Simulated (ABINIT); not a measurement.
## SnSe2 (P-3m1): changed settings of a GW run in ABINIT

A base run on SnSe2 (P-3m1), then changed inputs.

Main program and level: ABINIT 10.8.3; PBE and many-body steps on it, plane waves.

## (1) Set-up

It takes space group P-3m1 (No. 164, trigonal). The conventional cell has a = 3.811 Å, b = 3.811 Å, c = 6.136 Å, α = 90.00°, β = 90.00°, γ = 120.00°. Nearest to Sn lie 6 Se at 2.68 Å. Nearest to Se lie 3 Sn at 2.68 Å. Farther neighbours and most contacts between anions are not listed.

The cell and positions come from the Crystallography Open Database and are kept as given unless a step says otherwise.

## (2) Screening, 3×3×2 mesh, 108 bands, screening to 108.8 eV

This step: ABINIT 10.8.3; RPA screening on PBE, plane waves, norm-conserving pseudopotentials.

The RPA dielectric matrix is built and inverted for each q.

run.abi reads:

```
acell 3*1.0 Angstrom
rprim 
  3.810999999987 0.000000000003 0.000000000000
  -1.905499999996 3.300422813810 0.000000000000
  0.000000000000 0.000000000000 6.136000000000
ntypat 2
znucl 50 34
natom 3
typat 1 2 2
xred 
  0.000000000000 0.000000000000 0.000000000000
  0.333333333333 0.666666666667 0.249000000000
  0.666666666667 0.333333333333 0.751000000000
pp_dirpath "pseudos"
pseudos "Sn.upf, Se.upf"
ecut 48
ngkpt 3 3 2
nshiftk 1
shiftk 0 0 0
kptopt 1
chksymbreak 0
istwfk *1
occopt 1
irdwfk 1
optdriver 3
nband 108
ecuteps 4
inclvkb 2
awtr 1
symchi 1
indata_prefix "in"
outdata_prefix "out"
tmpdata_prefix "tmp"
```

Run with:

```console
$ OMP_NUM_THREADS=1 mpirun -n 4 abinit run.abi > log
```

Log:

```text
.Version 10.8.3 of ABINIT. v10.8.2 released Aug 2026.

 Symmetries : space group P-3 m 1 (#164); Bravais hP (primitive hexag.)
[... echo of the input left out ...]
== DATASET  1 ==================================================================
-   mpi_nproc: 4, omp_nthreads: 1 (-1 if OMP is not activated)

--- !DatasetInfo
iteration_state: {dtset: 1, }
dimensions: {natom: 3, nkpt: 6, mband: 108, nsppol: 1, nspinor: 1, nspden: 1, mpw: 8305, }
cutoff_energies: {ecut:  48.0, pawecutdg:  -1.0, }
electrons: {nelect:   7.00000000E+01, charge:   0.00000000E+00, occopt:   1.00000000E+00, tsmear:   1.00000000E-02, }

 SCREENING: Calculation of the susceptibility and dielectric matrices

 Based on a program developped by R.W. Godby, V. Olevano, G. Onida, and L. Reining.
 Incorporated in ABINIT by V. Olevano, G.-M. Rignanese, and M. Torrent.
.Using double precision arithmetic ; gwpc =  8

[... cell and pseudopotentials left out ...]
--------------------------------------------------------------------------------

 ==== K-mesh for the wavefunctions ====
 Number of points in the irreducible wedge :     6
[... list of points left out ...]
 Together with 12 symmetry operations and time-reversal symmetry
 yields    18 points in the full Brillouin Zone.

 ==== Q-mesh for the screening function ====
 Number of points in the irreducible wedge :     6
[... list of points left out ...]
 Together with 12 symmetry operations and time-reversal symmetry
 yields    18 points in the full Brillouin Zone.

 setmesh: FFT mesh size selected  =    25x   25x   48
          total number of points  =        30000

 vcoul_init : cutoff-mode = AUXILIARY_FUNCTION
 q-points for optical limit:   1
     1)      0.000010    0.000020    0.000030

- screening: taking advantage of time-reversal symmetry
- Maximum band index for partially occupied states nbvw = 35
- Remaining bands to be divided among processors   nbcw = 73
- Number of bands treated by each node ~18

 Number of electrons calculated from density =   70.0000; Expected =   70.0000
 average of density, n =  0.134403
 r_s =    1.2111
 omega_plasma =   35.3638 [eV]

 calculating chi0 at frequencies [eV] :
  1    0.000000E+00    0.000000E+00
  2    0.000000E+00    3.536384E+01

--------------------------------------------------------------------------------
  q-point number  1        q = ( 0.000000, 0.000000, 0.000000) [r.l.u.]
--------------------------------------------------------------------------------
[... chi0 elements left out ...]
 For q-point:  0.000010 0.000020 0.000030
  dielectric constant =  19.4970
  dielectric constant without local fields =  22.2621

  Average fulfillment of the sum rule on Im[epsilon] for q-point    1 :     31.64  [%]
[... wings left out ...]
  q-point number  2        q = ( 0.333333, 0.000000, 0.000000) [r.l.u.]
--------------------------------------------------------------------------------
[... chi0 elements left out ...]
  Average fulfillment of the sum rule on Im[epsilon] for q-point    2 :     34.48  [%]

 [... 4 further q-points ...]
```

Elapsed: 38 s, on 4 MPI ranks of Arm Neoverse V1, shared host; peak memory 1.1 GiB.

This step gave:

* ε∞ with local fields, on this mesh, along the program's q direction: 19.50
* the same without local fields: 22.26
* plasma frequency: 35.36 eV
* plane waves in the screening matrix: 197

Local fields lower ε∞ by 12 %. On a Γ-centred mesh this coarse the value itself is usually too large, while a short band sum pulls it down.

## (3) Base

The self-energy is evaluated for the states that the input lists, and the levels follow from it, in one-shot runs by the linearised quasiparticle equation.

This step: G0W0 on PBE, plane waves, norm-conserving pseudopotentials.

run.abi, as its differences from that of step 2:

```diff
@@ -24,8 +24,15 @@
 irdwfk 1
-optdriver 3
+optdriver 4
 nband 108
+gwcalctyp 0
+ecutsigx 48
+symsigma 1
+nkptgw 1
+kptgw 
+  0.0000000000 0.0000000000 0.0000000000
+bdgw 
+  33 37
 ecuteps 4
-inclvkb 2
-awtr 1
-symchi 1
+irdscr 1
+ppmodel 1
 indata_prefix "in"
```

Log:

```text
.Version 10.8.3 of ABINIT. v10.8.2 released Aug 2026.

 Symmetries : space group P-3 m 1 (#164); Bravais hP (primitive hexag.)
[... echo of the input left out ...]
== DATASET  1 ==================================================================
-   mpi_nproc: 4, omp_nthreads: 1 (-1 if OMP is not activated)

--- !DatasetInfo
iteration_state: {dtset: 1, }
dimensions: {natom: 3, nkpt: 6, mband: 108, nsppol: 1, nspinor: 1, nspden: 1, mpw: 8305, }
cutoff_energies: {ecut:  48.0, pawecutdg:  -1.0, }
electrons: {nelect:   7.00000000E+01, charge:   0.00000000E+00, occopt:   1.00000000E+00, tsmear:   1.00000000E-02, }

 SIGMA: Calculation of the GW corrections

 Based on a program developped by R.W. Godby, V. Olevano, G. Onida, and L. Reining.
 Incorporated in ABINIT by V. Olevano, G.-M. Rignanese, and M. Torrent.
.Using double precision arithmetic ; gwpc =  8

[... cell and pseudopotentials left out ...]
--------------------------------------------------------------------------------

 ==== K-mesh for the wavefunctions ====
 Number of points in the irreducible wedge :     6
[... list of points left out ...]
 Together with 12 symmetry operations and time-reversal symmetry
 yields    18 points in the full Brillouin Zone.

 ==== Q-mesh for screening function ====
 Number of points in the irreducible wedge :     6
[... list of points left out ...]
 Together with 12 symmetry operations and time-reversal symmetry
 yields    18 points in the full Brillouin Zone.

 vcoul_init : cutoff-mode = AUXILIARY_FUNCTION
 q-points for optical limit:   1
     1)      0.000010    0.000020    0.000030
 setmesh: FFT mesh size selected  =    40x   40x   75
          total number of points  =       120000

 Number of electrons calculated from density =   70.0000; Expected =   70.0000
 average of density, n =  0.134403
 r_s =    1.2111
 omega_plasma =   35.3638 [eV]

 === KS Band Gaps ===
  >>>> For spin  1
   Minimum direct gap =   1.0998 [eV], located at k-point      :   0.0000  0.0000  0.0000
   Fundamental gap    =   1.0998 [eV], Top of valence bands at :   0.0000  0.0000  0.0000
                                       Bottom of conduction at :   0.0000  0.0000  0.0000
 SIGMA fundamental parameters:
 PLASMON POLE MODEL  1
 number of plane-waves for SigmaX                 8305
 number of plane-waves for SigmaC and W            197
 number of plane-waves for wavefunctions          8305
 number of bands                                   108
 number of independent spin polarizations            1
 number of spinorial components                      1
 number of k-points in IBZ                           6
 number of q-points in IBZ                           6
 number of symmetry operations                      12
 number of k-points in BZ                           18
 number of q-points in BZ                           18
 number of frequencies for dSigma/dE                 9
 frequency step for dSigma/dE [eV]                0.25
 number of omega for Sigma on real axis              0
 max omega for Sigma on real axis  [eV]           0.00
 zcut for avoiding poles [eV]                     0.10

 EPSILON^-1 parameters (SCR file):
 dimension of the eps^-1 matrix on file            197
 dimension of the eps^-1 matrix used               197
 number of plane-waves for wavefunctions          8305
 number of bands                                   108
 number of q-points in IBZ                           6
 number of frequencies                               2
 number of real frequencies                          1
 number of imag frequencies                          1

 matrix elements of self-energy operator (all in [eV])

 Perturbative Calculation

--- !SelfEnergy_ee
iteration_state: {dtset: 1, }
kpoint     : [   0.000,    0.000,    0.000, ]
spin       : 1
KS_gap     :    1.100
QP_gap     :    1.667
Delta_QP_KS:    0.567
data: !SigmaeeData |
     Band     E0 <VxcDFT>   SigX SigC(E0)      Z dSigC/dE  Sig(E)    E-E0       E
       33   5.249 -14.622 -16.811   2.200   0.789  -0.268 -14.614   0.008   5.258
       34   5.249 -14.622 -16.811   2.200   0.789  -0.268 -14.614   0.008   5.258
       35   5.637 -14.683 -16.739   2.091   0.791  -0.264 -14.655   0.028   5.665
       36   6.737 -13.871 -10.050  -3.087   0.809  -0.236 -13.277   0.595   7.331
       37   8.603 -11.502  -7.047  -3.940   0.813  -0.230 -11.083   0.419   9.022

== END DATASET(S) ==============================================================
================================================================================

 -outvars: echo values of variables after computation  --------
           etotal      0.0000000000E+00
            nband         108
             nkpt           6
          spgroup         164
 [... the other variables as echoed above ...]

 Calculation completed.
```

Run time: 6 s. Hardware: 4 MPI ranks; peak memory 0.39 GiB; 24 s of CPU time.

Numbers from this step:

| Item | Value |
| --- | --- |
| G0W0 gap on the points computed | 1.666 eV |
| starting gap on the mesh | 1.100 eV |
| k of the valence top | 0, 0, 0 |
| k of the conduction bottom | 0, 0, 0 |
| Z at the valence top | 0.791 |
| Z at the conduction bottom | 0.809 |
| least direct G0W0 gap on the computed points | 1.666 eV |

The gap on the mesh goes from 1.10 eV to 1.67 eV, a correction of +0.57 eV.

## (4) Smaller part of the screening matrix

run.abi, as its differences from that of step 3:

```diff
@@ -34,3 +34,3 @@
   33 37
-ecuteps 4
+ecuteps 2
 irdscr 1
```

Log:

```text
.Version 10.8.3 of ABINIT. v10.8.2 released Aug 2026.

 Symmetries : space group P-3 m 1 (#164); Bravais hP (primitive hexag.)
[... echo of the input left out ...]
== DATASET  1 ==================================================================
-   mpi_nproc: 4, omp_nthreads: 1 (-1 if OMP is not activated)

--- !DatasetInfo
iteration_state: {dtset: 1, }
dimensions: {natom: 3, nkpt: 6, mband: 108, nsppol: 1, nspinor: 1, nspden: 1, mpw: 8305, }
cutoff_energies: {ecut:  48.0, pawecutdg:  -1.0, }
electrons: {nelect:   7.00000000E+01, charge:   0.00000000E+00, occopt:   1.00000000E+00, tsmear:   1.00000000E-02, }

 SIGMA: Calculation of the GW corrections

 Based on a program developped by R.W. Godby, V. Olevano, G. Onida, and L. Reining.
 Incorporated in ABINIT by V. Olevano, G.-M. Rignanese, and M. Torrent.
.Using double precision arithmetic ; gwpc =  8

[... cell and pseudopotentials left out ...]
--------------------------------------------------------------------------------

 ==== K-mesh for the wavefunctions ====
 Number of points in the irreducible wedge :     6
[... list of points left out ...]
 Together with 12 symmetry operations and time-reversal symmetry
 yields    18 points in the full Brillouin Zone.

 ==== Q-mesh for screening function ====
 Number of points in the irreducible wedge :     6
[... list of points left out ...]
 Together with 12 symmetry operations and time-reversal symmetry
 yields    18 points in the full Brillouin Zone.

 vcoul_init : cutoff-mode = AUXILIARY_FUNCTION
 q-points for optical limit:   1
     1)      0.000010    0.000020    0.000030
 setmesh: FFT mesh size selected  =    40x   40x   75
          total number of points  =       120000

 Number of electrons calculated from density =   70.0000; Expected =   70.0000
[...]
number of q-points in IBZ                           6
 number of symmetry operations                      12
 number of k-points in BZ                           18
 number of q-points in BZ                           18
 number of frequencies for dSigma/dE                 9
 frequency step for dSigma/dE [eV]                0.25
 number of omega for Sigma on real axis              0
 max omega for Sigma on real axis  [eV]           0.00
 zcut for avoiding poles [eV]                     0.10

 EPSILON^-1 parameters (SCR file):
 dimension of the eps^-1 matrix on file            197
 dimension of the eps^-1 matrix used                67
 number of plane-waves for wavefunctions          8305
 number of bands                                   108
 number of q-points in IBZ                           6
 number of frequencies                               2
 number of real frequencies                          1
 number of imag frequencies                          1

 matrix elements of self-energy operator (all in [eV])

 Perturbative Calculation

--- !SelfEnergy_ee
iteration_state: {dtset: 1, }
kpoint     : [   0.000,    0.000,    0.000, ]
spin       : 1
KS_gap     :    1.100
QP_gap     :    1.550
Delta_QP_KS:    0.450
data: !SigmaeeData |
     Band     E0 <VxcDFT>   SigX SigC(E0)      Z dSigC/dE  Sig(E)    E-E0       E
       33   5.249 -14.622 -16.811   2.296   0.795  -0.258 -14.537   0.085   5.334
       34   5.249 -14.622 -16.811   2.296   0.795  -0.258 -14.537   0.085   5.334
       35   5.637 -14.683 -16.739   2.271   0.797  -0.254 -14.511   0.172   5.809
       36   6.737 -13.871 -10.050  -3.057   0.813  -0.229 -13.250   0.622   7.358
       37   8.603 -11.502  -7.047  -3.953   0.815  -0.227 -11.094   0.409   9.012

== END DATASET(S) ==============================================================
================================================================================

 -outvars: echo values of variables after computation  --------
           etotal      0.0000000000E+00
            nband         108
             nkpt           6
          spgroup         164
 [... the other variables as echoed above ...]

 Calculation completed.
```

Run time: 4.8 s. Hardware: 4 MPI ranks; peak memory 0.43 GiB; 19 s of CPU time.

Numbers from this step:

| Property | Result |
| --- | --- |
| G0W0 gap on the points computed | 1.549 eV |
| starting gap on the mesh | 1.100 eV |
| k of the valence top | 0, 0, 0 |
| k of the conduction bottom | 0, 0, 0 |
| Z at the valence top | 0.797 |
| Z at the conduction bottom | 0.813 |
| least direct G0W0 gap on the computed points | 1.549 eV |

## (5) Exchange cutoff

run.abi, as its differences from that of step 4:

```diff
@@ -27,3 +27,3 @@
 gwcalctyp 0
-ecutsigx 48
+ecutsigx 7.2
 symsigma 1
@@ -34,3 +34,3 @@
   33 37
-ecuteps 2
+ecuteps 4
 irdscr 1
```

Log:

```text
.Version 10.8.3 of ABINIT. v10.8.2 released Aug 2026.

 Symmetries : space group P-3 m 1 (#164); Bravais hP (primitive hexag.)
[... echo of the input left out ...]
== DATASET  1 ==================================================================
-   mpi_nproc: 4, omp_nthreads: 1 (-1 if OMP is not activated)

--- !DatasetInfo
iteration_state: {dtset: 1, }
dimensions: {natom: 3, nkpt: 6, mband: 108, nsppol: 1, nspinor: 1, nspden: 1, mpw: 8305, }
cutoff_energies: {ecut:  48.0, pawecutdg:  -1.0, }
electrons: {nelect:   7.00000000E+01, charge:   0.00000000E+00, occopt:   1.00000000E+00, tsmear:   1.00000000E-02, }

 SIGMA: Calculation of the GW corrections

 Based on a program developped by R.W. Godby, V. Olevano, G. Onida, and L. Reining.
 Incorporated in ABINIT by V. Olevano, G.-M. Rignanese, and M. Torrent.
.Using double precision arithmetic ; gwpc =  8

[... cell and pseudopotentials left out ...]
--------------------------------------------------------------------------------

 ==== K-mesh for the wavefunctions ====
 Number of points in the irreducible wedge :     6
[... list of points left out ...]
 Together with 12 symmetry operations and time-reversal symmetry
 yields    18 points in the full Brillouin Zone.

 ==== Q-mesh for screening function ====
 Number of points in the irreducible wedge :     6
[... list of points left out ...]
 Together with 12 symmetry operations and time-reversal symmetry
 yields    18 points in the full Brillouin Zone.

 vcoul_init : cutoff-mode = AUXILIARY_FUNCTION
 q-points for optical limit:   1
     1)      0.000010    0.000020    0.000030
 setmesh: FFT mesh size selected  =    27x   27x   54
          total number of points  =        39366

 Number of electrons calculated from density =   70.0000; Expected =   70.0000
[...]
number of q-points in IBZ                           6
 number of symmetry operations                      12
 number of k-points in BZ                           18
 number of q-points in BZ                           18
 number of frequencies for dSigma/dE                 9
 frequency step for dSigma/dE [eV]                0.25
 number of omega for Sigma on real axis              0
 max omega for Sigma on real axis  [eV]           0.00
 zcut for avoiding poles [eV]                     0.10

 EPSILON^-1 parameters (SCR file):
 dimension of the eps^-1 matrix on file            197
 dimension of the eps^-1 matrix used               197
 number of plane-waves for wavefunctions          8305
 number of bands                                   108
 number of q-points in IBZ                           6
 number of frequencies                               2
 number of real frequencies                          1
 number of imag frequencies                          1

 matrix elements of self-energy operator (all in [eV])

 Perturbative Calculation

--- !SelfEnergy_ee
iteration_state: {dtset: 1, }
kpoint     : [   0.000,    0.000,    0.000, ]
spin       : 1
KS_gap     :    1.100
QP_gap     :    1.795
Delta_QP_KS:    0.695
data: !SigmaeeData |
     Band     E0 <VxcDFT>   SigX SigC(E0)      Z dSigC/dE  Sig(E)    E-E0       E
       33   5.249 -14.622 -15.601   2.200   0.789  -0.268 -13.660   0.962   6.212
       34   5.249 -14.622 -15.601   2.200   0.789  -0.268 -13.660   0.962   6.212
       35   5.637 -14.683 -15.543   2.091   0.791  -0.264 -13.710   0.973   6.610
       36   6.737 -13.871  -8.722  -3.087   0.809  -0.236 -12.202   1.669   8.405
       37   8.603 -11.502  -6.261  -3.940   0.813  -0.230 -10.444   1.058   9.661

== END DATASET(S) ==============================================================
================================================================================

 -outvars: echo values of variables after computation  --------
           etotal      0.0000000000E+00
            nband         108
             nkpt           6
          spgroup         164
 [... the other variables as echoed above ...]

 Calculation completed.
```

The job ended after 5.6 s (4 MPI ranks; peak memory 0.44 GiB).

This step gave:

```
G0W0 gap on the points computed              : 1.795 eV
starting gap on the mesh                     : 1.100 eV
k of the valence top                         : 0, 0, 0
k of the conduction bottom                   : 0, 0, 0
Z at the valence top                         : 0.791
Z at the conduction bottom                   : 0.809
least direct G0W0 gap on the computed points : 1.795 eV
```

(Part 1 of 2 ends here.)

[Paths, hosts, dates, memory and timing lines, banners, echoed tables and standing remarks are left out of the program output.]

[Logs are printed without paths, hosts, clocks, repeated set-up lines and the standing remarks that a program may print on its own settings, such as how far it seeks lower states.]

[Runs of the session that timed out or met a known fault of the program may be left out.]

[Hosts, paths, dates, database ids (printed as entryN), source tags and the programs' standing remarks are cut or masked in the printed files.]

[G0W0 gaps are taken among the corrected bands and points alone; a level outside them can change the order at an edge.]

[Where the unnamed code stands beside ABINIT at settings called matched, ABINIT's density can come from a denser mesh and the files from another edition; pairs whose starting gaps differed by over 0.03 eV were left out, so agreement reads better than it is.]
